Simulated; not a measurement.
**The AlP/InP superlattice along [001]: levels across the interface**

Wanted: how the levels line up in the AlP/InP superlattice along [001]. Spin–orbit coupling is left out of the bands unless a step names it.

Main program and level: unnamed code; DFT, LDA, plane-wave PAW, scalar-relativistic; PAW set soft_1.

Report form: the programs' logs are mostly left out.

**1. The structure**

The cell holds 16 atoms: 4 Al, 8 P and 4 In. Its edges and angles: a = 4.072 Å, b = 4.072 Å, c = 22.173 Å, α = 90.0°, β = 90.0°, γ = 90.0°. It derives from AlP and InP. How the cell was made: superlattice; lower half AlP; upper half InP; 8 atomic planes a side; in-plane lattice 5.7585 Å as the cubic edge; in-plane lattice (Å): 5.7585. The structure's axis is c.

**2. Relaxation**

Atoms near a foreign or missing neighbour move off the ideal sites, so they are relaxed first.

Contents of input.yaml:

```yaml
crystal:
  lattice:
    - [4.0718743995, 0.0, 0.0]
    - [0.0, 4.0718743995, 0.0]
    - [0.0, 0.0, 22.173]
  atoms:
    - { symbol: Al, position: [0.0, 0.0, 0.0] }
    - { symbol: P, position: [0.5, 0.0, 0.0576461237] }
    - { symbol: Al, position: [0.5, 0.5, 0.1152922473] }
    - { symbol: P, position: [0.0, 0.5, 0.172938371] }
    - { symbol: Al, position: [0.0, 0.0, 0.2305844947] }
    - { symbol: P, position: [0.5, 0.0, 0.2882306183] }
    - { symbol: Al, position: [0.5, 0.5, 0.345876742] }
    - { symbol: P, position: [0.0, 0.5, 0.4035228656] }
    - { symbol: In, position: [0.0, 0.0, 0.4611689893] }
    - { symbol: P, position: [0.5, 0.0, 0.5285228656] }
    - { symbol: In, position: [0.5, 0.5, 0.595876742] }
    - { symbol: P, position: [0.0, 0.5, 0.6632306183] }
    - { symbol: In, position: [0.0, 0.0, 0.7305844947] }
    - { symbol: P, position: [0.5, 0.0, 0.797938371] }
    - { symbol: In, position: [0.5, 0.5, 0.8652922473] }
    - { symbol: P, position: [0.0, 0.5, 0.9326461237] }
kpoints:
  mp_grid: { grid: [6, 6, 2] }
scf:
  occupations: { method: fermi_dirac, width: 0.02 }
  n_extra_bands: 16
hamiltonian:
  xc: lda
  pseudopotentials: { kind: paw, paw: { folder: soft_1 }, xc_functional: pbe }
output:
  forces: true
relax:
  f_tol: 0.03
  max_steps: 40
  cell: { fix: [a, b, angles] }
```

On the command line:

```bash
$ dft run input.yaml --threads 4 --pin off --max-ram 11264MiB --backend cpu --events-out ev --progress --plain --runs-dir out
```

The job ended after 49 s (4 threads of Intel Xeon Platinum 8488C (Sapphire Rapids), shared host; peak memory 1.2 GiB).

The steps of the relaxation:

```
step  energy less that of the first step (eV)  largest force component (eV/Å)  pressure (GPa)  volume (Å³)
   1                                   0.0000                          1.5078           -2.08       367.63
   2                                  -0.3281                          0.3687           -1.41       362.55
   3                                  -0.3436                          0.0316           -1.52       363.03
   4                                  -0.3437                          0.0013           -1.55       363.19
  5*                                  -0.3433                          0.0013           -1.55       363.19
```

Relaxation steps marked * repeat the geometry before them on a plane-wave basis chosen anew for their cell, so energy and pressure can jump there.

Forces are held to the 4 operations that the run works with; a distortion that breaks them can't arise in this run.

```
     cell as run  before   after  change
           a (Å)   4.072   4.072  +0.0 %
           b (Å)   4.072   4.072  +0.0 %
           c (Å)  22.173  21.905  -1.2 %
volume (Å³/atom)   22.98   22.70  -1.2 %
```

The atoms that moved most (Å, as changes of fractional coordinates times the final cell):

```
atom     dx     dy      dz  length
 P16  0.000  0.000   0.117   0.117
  P8  0.000  0.000  -0.117   0.117
 Al1  0.000  0.000  -0.114   0.114
  P2  0.000  0.000  -0.112   0.112
 Al3  0.000  0.000  -0.110   0.110
 In9  0.000  0.000   0.109   0.109
 P10  0.000  0.000   0.108   0.108
In11  0.000  0.000   0.107   0.107
```

This step gave:

```yaml
free_energy: -29694.1658 eV
fermi_energy: 6.542 eV
gap_by_band_count: 0.9570 eV
symmetry_operations: 4
pressure: -1.547 GPa
```

The relaxation ends with a largest force component of 0.0013 eV/Å.

**3. Bands by layer**

The main run: states along the in-plane path, weighed by the side they lie on, with the projected DOS and the planar potential.

Contents of input.yaml:

```yaml
crystal:
  lattice:
    - [4.0718743995, 0.0, 0.0]
    - [0.0, 4.0718743995, 0.0]
    - [0.0, 0.0, 21.904927777]
  atoms:
    - { symbol: Al, position: [0.0, 0.0, -0.0051971795] }
    - { symbol: P, position: [0.5, 0.0, 0.0525190394] }
    - { symbol: Al, position: [0.5, 0.5, 0.1102925194] }
    - { symbol: P, position: [0.0, 0.5, 0.1680778799] }
    - { symbol: Al, position: [0.0, 0.0, 0.2258617269] }
    - { symbol: P, position: [0.5, 0.0, 0.2836399215] }
    - { symbol: Al, position: [0.5, 0.5, 0.3413623738] }
    - { symbol: P, position: [0.0, 0.5, 0.3981615694] }
    - { symbol: In, position: [0.0, 0.0, 0.4661442864] }
    - { symbol: P, position: [0.5, 0.0, 0.5334459098] }
    - { symbol: In, position: [0.5, 0.5, 0.600765412] }
    - { symbol: P, position: [0.0, 0.5, 0.6680912536] }
    - { symbol: In, position: [0.0, 0.0, 0.7354139852] }
    - { symbol: P, position: [0.5, 0.0, 0.8027337195] }
    - { symbol: In, position: [0.5, 0.5, 0.8700300255] }
    - { symbol: P, position: [0.0, 0.5, 0.9380094718] }
kpoints:
  mp_grid: { grid: [6, 6, 2] }
scf:
  occupations: { method: fermi_dirac, width: 0.02 }
  n_extra_bands: 19
hamiltonian:
  xc: lda
  pseudopotentials: { kind: paw, paw: { folder: soft_1 }, xc_functional: pbe }
output:
  forces: true
  stress: true
  write_potential: true
  volumetric_format: []
  dos:
    projected: true
    de: 0.05
    e_range: [-30, 12]
    nscf_kmesh: { grid: [10, 10, 2] }
    method: { smearing: { sigma: 0.1, scheme: gaussian } }
  eigenstates:
    kpoints:
      - [0.5, 0.5, 0.0]
      - [0.46428571, 0.46428571, 0.0]
      - [0.42857143, 0.42857143, 0.0]
      - [0.39285714, 0.39285714, 0.0]
      - [0.35714286, 0.35714286, 0.0]
      - [0.32142857, 0.32142857, 0.0]
      # [... 26 more points ...]
      - [0.5, 0.4, 0.0]
      - [0.5, 0.45, 0.0]
    e_range: [-8.0, 6.0]
    unfold:
      supercell_matrix: [[1, 0, 0], [0, 1, 0], [0, 0, 1]]
      layers: { axis: 3, edges: [0.11294, 0.29058, 0.60323, 0.79058] }
```

It took 43 s on 4 threads; peak memory 1.4 GiB.

Numbers from this step:

```yaml
symmetry_operations: 8
gap_on_the_k_mesh: 0.9570 eV
zero_of_energy: valence-band maximum
share_of_occupied_states_in_no_projected_shell: 0.0039 of the occupied states in the window
```

A(k,E), total over k along the path and E. Zero: valence-band maximum.

Values in eV⁻¹, 12 rows by 16 columns, each cell a mean:
```
 2.6  4.1  3.8  7.0  8.3  5.6  5.4  6.1  5.1  2.7  2.6  3.6  7.2  5.0  5.2  2.7
 5.8  4.9  6.1  5.0  6.3  6.1  5.2  5.3  4.4  3.2  3.3  4.6  5.8  5.3  3.7  5.8
 3.8  3.9  1.9  0.6  1.0  4.2  4.5  4.5  4.1  4.7  4.6  3.1  1.3  2.1  4.4  3.8
 0.7  0.3  0.2  0.1  0.2  1.0  2.7  1.7  0.7  0.3  0.3  0.3  0.2  0.2  0.2  0.7
 0.1  0.1  0.2  0.3  1.6  3.5  3.5  3.5  2.6  1.4  0.6  0.4  0.2  0.2  0.1  0.1
 0.2  0.3  1.6  5.0  5.2  5.2  5.2  4.7  5.5  7.5  7.4  6.2  4.7  1.2  0.3  0.2
 4.6  6.9  7.2  4.8  4.9  6.0  6.9  6.8  5.0  4.2  6.2  7.4  7.1  7.6  7.7  4.7
10.1  6.4  4.7  4.8  6.3  4.7  5.1  4.9  5.0  3.1  1.8  2.2  4.1  6.8  6.4 10.0
 1.3  2.5  3.5  4.3  2.8  1.9  0.6  1.6  2.4  2.6  1.2  0.3  0.3  0.6  1.7  1.3
 0.7  2.6  4.2  3.4  2.4  2.0  1.9  2.0  2.6  3.2  3.3  3.5  4.0  3.8  1.5  0.7
 7.2  5.3  2.9  1.7  1.1  1.0  1.0  1.0  1.2  2.3  3.7  4.3  3.8  4.1  6.4  7.2
 0.2  0.2  0.1  0.1  0.1  0.1  0.1  0.1  0.1  0.1  0.1  0.2  0.1  0.1  0.2  0.2
```
Columns: k along the path (Å⁻¹) from 0 to 2.63; rows upwards: E (eV) from -7.21 to 4.34.

A(k,E), AlP middle over k along the path and E. Zero: valence-band maximum.

Ten even steps from '0' (0.01 eV⁻¹) to '9' (3.41 eV⁻¹), each cell a mean:
```
01321124753212222432244445564124210
22123235545444443101000000132210222
11122331332321212231111111343110011
33322100023122222322212344312433333
11121000002311112212343111000012111
22100000000243332211000010000000112
00000000000002221000000000000000000
00000000000000000000000000000000000
00000000001111111110000000000000000
00000000232113332232211122100000000
00000134213432212224455211233000000
00025642222134443332234798423552000
55663122123432224323334201552237655
55422111223345554443210011136411355
54311122454332222112110000000344335
00123335212200000200101000000000100
00000120120011111021010111100000000
00003222222110001223313212233200000
44554321000000000001233233334577544
33210000000000000000000111110000233
00000000000000000000000000000000000
00000000000000000000000000000000000
```
Columns: k along the path (Å⁻¹) from 0 to 2.63; rows upwards: E (eV) from -7.21 to 4.34.

A(k,E), InP middle over k along the path and E. Zero: valence-band maximum.

Ten even steps from '_' (0.01 eV⁻¹) to '@' (3.31 eV⁻¹), each cell a mean:
```
____--::..::....--++::..::--------==++::......____::--++--::--==::____
..::::::--::::--::::**--::::..::::--__________________..::--....--::..
--::..::--====--------++--::::::--....____..............::..::..__..--
======--::::........::::========--------::....::::::::----==++==++++==
....::......__________..::::::::::::::::::::::........________::......
....______________________......________________..________________....
______________________________________________________________________
______________________________________________________________________
____________________..::====--==----::::....__________________________
______________..::----::..::::::--------------++**--__________________
__________..::==--::::--::..........::====++++--..==**==..____________
______..==++==::::::....--==++++==----::::..__..--::::==++====..______
--++##++::::::::..--++**==--::--==::..____..::..____..::----==####++--
@@##======--::--==----..__________::--::::..__....::::::--====--==##@@
....::::::::::::::::____..........__..........______________..::::....
____________......__....__________..____::____________________________
__________....__....________________..____::__________________________
______..::......______________________....__::::............__________
::--====--::::::::....................::::------========++++****++--::
==--::....________________________________..............________..--==
______________________________________________________________________
______________________________________________________________________
```
Columns: k along the path (Å⁻¹) from 0 to 2.63; rows upwards: E (eV) from -7.21 to 4.34.

Peaks of A(k,E) at the labelled points: for each region the eleven nearest the zero at most, each over 6 % of that point's highest, and the highest may be left out; weight and spread sum the levels within three half widths or 0.3 eV, so near peaks share levels. Peaks of the spectral function, the first 40 of 86 rows:

| point | weight on | E (eV) | A (1/eV) | weight near the peak | rms spread of levels (eV) |
| --- | --- | --- | --- | --- | --- |
| M | total | -3.29 | 9.438 | 4 | 0.122 |
| M | total | -3.05 | 10.36 | 4 | 0.122 |
| M | total | -2.69 | 29.87 | 8 | 0.028 |
| M | total | -2.19 | 16.62 | 4 | 0.005 |
| M | total | 1.53 | 8.195 | 2 | 0 |
| M | total | 2.25 | 8.689 | 2 | 0 |
| M | total | 2.67 | 16.31 | 4 | 0.006 |
| M | total | 3.25 | 9.562 | 4 | 0.097 |
| M | total | 3.43 | 9.438 | 4 | 0.097 |
| M | AlP middle | -5.49 | 2.939 | 0.973 | 0.1 |
| M | AlP middle | -3.29 | 3.014 | 1.226 | 0.121 |
| M | AlP middle | -3.05 | 2.613 | 1.226 | 0.121 |
| M | AlP middle | -2.69 | 3.381 | 0.866 | 0.028 |
| M | AlP middle | -2.19 | 4.036 | 0.995 | 0.005 |
| M | AlP middle | 1.53 | 1.801 | 0.444 | 0 |
| M | AlP middle | 2.25 | 1.145 | 0.256 | 0 |
| M | AlP middle | 2.67 | 2.68 | 0.659 | 0.005 |
| M | AlP middle | 3.43 | 2.315 | 0.715 | 0.082 |
| M | InP middle | -3.29 | 0.589 | 0.288 | 0.114 |
| M | InP middle | -3.05 | 1.198 | 0.288 | 0.114 |
| M | InP middle | -2.67 | 7.883 | 2.025 | 0.015 |
| M | InP middle | -2.21 | 2.005 | 0.454 | 0.005 |
| M | InP middle | 1.53 | 1.197 | 0.288 | 0 |
| M | InP middle | 2.25 | 1.907 | 0.444 | 0 |
| M | InP middle | 2.67 | 3.294 | 0.805 | 0.004 |
| M | InP middle | 3.25 | 2.347 | 0.777 | 0.09 |
| M | InP middle | 3.43 | 1.343 | 0.777 | 0.09 |
| Γ | total | -2.13 | 9.075 | 2 | 0 |
| Γ | total | -1.67 | 10.74 | 5 | 0.093 |
| Γ | total | -1.51 | 13.17 | 6 | 0.118 |
| Γ | total | -0.81 | 9.299 | 4 | 0.114 |
| Γ | total | -0.59 | 9.315 | 4 | 0.114 |
| Γ | total | -0.01 | 12.08 | 3 | 0.011 |
| Γ | total | 0.97 | 4.694 | 2 | 0.148 |
| Γ | total | 1.27 | 5.846 | 2 | 0.067 |
| Γ | total | 1.37 | 5.897 | 2 | 0.067 |
| Γ | total | 1.71 | 8.386 | 2 | 0.017 |
| Γ | total | 2.21 | 5.793 | 3 | 0.118 |
| Γ | AlP middle | -2.13 | 1.346 | 0.281 | 0 |
| Γ | AlP middle | -1.69 | 1.909 | 0.781 | 0.091 |

The DOS has structure finer than the step of the table below, so its rows give means over 1 eV, whole bins alone (the curve runs from -16.0 to 4.06 eV). Peaks (eV: height): total -13.9: 123, -5.6: 15.3; P 3p -5.5: 7.53, -1.9: 9.82, -1.2: 9.45, -0.9: 7.84; P 3s -14.2: 1.59, -9.6: 7.53, 2.8: 1.84; Al 3p -9.6: 1.98, -1.9: 1.85, 2.8: 2.39, 3.3: 2.00; In 5p -9.2: 1.58, -2.6: 1.66, -2.3: 1.92, 2.8: 2.33.

Table of DOS by E, zero at the valence-band maximum; means over each step; 7 of 8 lines; values in states/eV/cell:

| E (eV) | total | P 3p | P 3s | Al 3p | In 5p | In 5s | Al 3s |
| --- | --- | --- | --- | --- | --- | --- | --- |
| -15 | 0.0139 | 1.9e-5 | 7.5e-4 | 0 | 1.4e-4 | 1.7e-5 | 0 |
| -14 | 40.0 | 0.265 | 0.391 | 0.0137 | 0.0757 | 0.0168 | 0.00397 |
| -13 | 0 | 0 | 0 | 0 | 0 | 0 | 0 |
| -12 | 0.165 | 0.00192 | 0.0854 | 0.00781 | 0.00456 | 0.0224 | 0.0420 |
| -11 | 3.13 | 0.0977 | 1.56 | 0.390 | 0.255 | 0.366 | 0.413 |
| -10 | 8.80 | 0.217 | 5.04 | 1.38 | 0.884 | 0.562 | 0.477 |
| -9 | 3.90 | 0.0445 | 2.43 | 0.315 | 0.744 | 0.131 | 0.0371 |
| -8 | 0 | 0 | 0 | 0 | 0 | 0 | 0 |
| -7 | 0 | 0 | 0 | 0 | 0 | 0 | 0 |
| -6 | 3.75 | 1.86 | 0.0860 | 0.146 | 0.176 | 1.10 | 0.353 |
| -5 | 7.89 | 4.04 | 0.486 | 0.443 | 0.318 | 1.16 | 1.36 |
| -4 | 3.38 | 1.85 | 0.344 | 0.400 | 0.166 | 0.307 | 0.271 |
| -3 | 9.38 | 5.78 | 0.277 | 1.45 | 1.27 | 0.244 | 0.257 |
| -2 | 12.8 | 8.73 | 0.207 | 1.63 | 1.66 | 0.201 | 0.173 |
| -1 | 9.48 | 7.24 | 0.0874 | 0.733 | 1.12 | 0.0802 | 0.0565 |
| 0 | 1.36 | 1.15 | 0.00732 | 0.0400 | 0.125 | 0.00418 | 0.00365 |
| 1 | 0.237 | 0.0226 | 0.0334 | 0.108 | 0.00904 | 0.00817 | 0.0309 |
| 2 | 5.18 | 0.799 | 0.854 | 1.07 | 0.792 | 0.599 | 0.495 |
| 3 | 11.4 | 2.46 | 1.33 | 1.86 | 1.71 | 1.39 | 1.04 |

Simulated valence spectra by photon energy, shown to 13 eV, since a deeper line would dwarf them at some energies; the 100 % can be that line's tail at the edge; this run's widths, added to any smearing of the DOS itself: Gaussian 0.2 eV, Lorentzian 0.1 eV plus 0.03 an eV of depth. The intensity by binding energy, zero at the valence-band maximum; values in % of the maximum within 13 eV:

```csv
binding energy (eV),21.2 eV,40.8 eV,1486.7 eV,2150 eV,5414.7 eV
-1.0,1.08,0.876,0.852,0.880,0.639
-0.5,1.88,1.16,1.09,1.12,0.823
0.0,11.4,4.11,3.43,3.34,2.25
0.5,43.0,13.5,11.0,10.7,7.57
1.0,78.2,24.1,19.6,19.3,14.7
1.5,92.7,29.0,23.8,24.0,19.6
2.0,99.1,31.9,26.4,27.2,23.5
2.5,79.8,26.9,23.3,24.6,22.8
3.0,67.8,24.2,22.0,23.7,23.1
3.5,42.7,17.7,16.2,17.6,17.8
4.0,20.4,11.2,12.6,14.6,16.7
4.5,24.2,13.7,16.1,18.9,22.5
5.0,42.8,22.7,26.7,31.6,39.3
5.5,57.9,28.1,38.3,47.4,67.5
6.0,12.6,7.53,10.0,12.1,16.2
6.5,3.12,3.73,4.35,4.90,4.97
7.0,1.78,3.59,4.06,4.45,3.93
7.5,1.45,4.11,4.65,5.10,4.32
8.0,1.61,5.30,6.16,6.83,5.93
8.5,2.85,8.62,10.6,12.1,11.3
9.0,12.0,27.5,36.7,43.4,45.0
9.5,22.7,53.4,72.6,87.2,94.6
10.0,19.9,48.9,65.8,79.0,86.7
10.5,13.0,34.7,45.5,54.0,57.7
11.0,7.32,27.8,34.7,40.1,40.1
11.5,-,25.0,28.4,31.1,25.8
12.0,-,29.5,30.5,31.3,19.2
12.5,-,49.3,49.7,49.9,27.3
```

Maxima picked by a test of local sharpness, so broad peaks and shoulders can be missing; peaks within 0.45 eV of a curve's cut are left out. Valence peaks, by row:

```csv
photon energy (eV),binding energy (eV),height (% of the maximum within 13 eV),main shell,its share (%)
21.2,9.611,23.39,P 3s,43.27
21.2,5.411,59.3,P 3p,80.49
21.2,1.911,100,P 3p,82.64
21.2,1.361,93.06,P 3p,84.25
40.8,14.01,1288,In 4d,99.74
40.8,9.661,55.94,P 3s,63.01
40.8,5.411,29.22,P 3p,41.59
40.8,1.961,32.03,P 3p,65.44
1487,14.01,1284,In 4d,99.65
1487,9.661,75.97,P 3s,70.1
1487,5.511,38.7,In 5s,42.96
1487,2.011,26.55,P 3p,50.57
2150,14.01,1281,In 4d,99.57
2150,9.661,91.39,P 3s,72.02
2150,5.511,48,In 5s,51.46
2150,2.961,23.89,P 3p,30.38
2150,2.211,27.35,P 3p,37.33
2150,2.061,27.35,P 3p,39.51
5415,14.01,665.6,In 4d,99.06
5415,9.661,100,P 3s,75.37
5415,5.511,68.73,In 5s,71.17
5415,2.961,23.27,In 5p,30.9
5415,2.261,24.9,In 5p,36.23
```

The planar mean, electrostatic potential oscillates, so the rows of the table below give means over windows of 1 Å about each position, cut where the curve ends. Its maxima inside the range that stand out by 2 % of the span (Å: eV): 2.5: -0.257, 5.0: -0.210, 7.4: -0.235, 9.3: -2.34, 11.0: -2.40, 12.4: -2.39, 14.0: -2.39, 15.3: -2.36, 16.9: -2.36, 18.3: -2.36, 19.9: -2.30. Its minima: 1.2: -4.39, 3.7: -4.39, 6.3: -4.37, 8.6: -4.17, 10.2: -4.40, 11.7: -3.86, 13.1: -4.40, 14.6: -3.85, 16.1: -4.39, 17.5: -3.84, 19.1: -4.38, 20.6: -4.17.

From the valence-band maximum. Planar mean, electrostatic potential against z; means over each step:

```
z (Å)  planar mean, electrostatic potential (eV)
    0                                      -1.39
    1                                      -3.90
    2                                      -1.73
    3                                      -2.35
    4                                      -3.59
    5                                     -0.934
    6                                      -3.81
    7                                      -1.97
    8                                      -2.19
    9                                      -3.37
   10                                      -3.78
   11                                      -3.00
   12                                      -3.18
   13                                      -3.84
   14                                      -2.99
   15                                      -3.13
   16                                      -3.90
   17                                      -2.99
   18                                      -3.09
   19                                      -3.92
   20                                      -3.05
   21                                      -3.13
```

The intensity has structure finer than the step of the table below, so its rows give means over 1 eV, whole bins alone (the curve runs from -16.0 to 1.46 eV). Peaks (eV: height): Al K-beta -9.8: 70.5, -2.0: 99.9; Al K-beta, E along x -9.8: 76.8, -2.1: 104; Al K-beta, E along y -9.8: 76.8, -2.1: 104; Al K-beta, E along z -9.8: 57.8, -1.9: 93.0; Al L2,3 -10.1: 26.5, -5.3: 99.2.

Shapes are the site's partial DOS without matrix elements, which overweights lines from ligand s bands. Intensity against emission energy less the core level's binding energy, zero at the valence-band maximum; means over each step; 7 of 10 lines; values in % of the unpolarised maximum:

```csv
emission energy less the core level's binding energy (eV),Al K-beta,"Al K-beta, E along x","Al K-beta, E along y","Al K-beta, E along z","Al L2,3",P K-beta,"P K-beta, E along x"
-15,1.05,1.11,1.11,0.907,0.206,0.851,0.842
-14,1.85,1.98,1.98,1.59,0.450,2.11,2.10
-13,2.55,2.72,2.72,2.21,0.645,0.992,0.999
-12,6.87,7.32,7.32,5.96,4.26,0.919,0.928
-11,28.1,30.0,30.0,24.2,20.0,1.82,1.84
-10,62.6,67.8,67.8,52.0,22.9,2.76,2.77
-9,29.5,30.9,30.9,26.9,4.39,2.13,2.15
-8,6.44,6.72,6.72,5.86,0.956,2.36,2.42
-7,4.66,4.85,4.85,4.28,1.30,4.94,5.12
-6,13.9,14.4,14.4,12.9,22.9,24.7,25.8
-5,27.3,27.1,27.1,27.7,67.8,42.7,44.1
-4,36.1,36.4,36.4,35.6,17.1,34.9,35.6
-3,84.5,88.6,88.6,76.4,14.5,67.8,69.6
-2,94.9,98.6,98.6,87.5,9.91,95.7,95.6
-1,50.3,49.6,49.6,51.6,3.48,79.6,75.3
0,10.1,9.96,9.96,10.4,0.413,24.9,23.3
```

[end of part 1 of 2]

[Logs are printed without paths, hosts, clocks, repeated set-up lines and the standing remarks that a program may print on its own settings, such as how far it seeks lower states.]

[Hosts, paths, dates, database ids (printed as entryN), source tags and the programs' standing remarks are cut or masked in the printed files.]

[Maps of the electrostatic potential energy from the program leave out the sawtooth potential of an applied field or a dipole correction, so their vacuum need not be flat; work functions include it.]
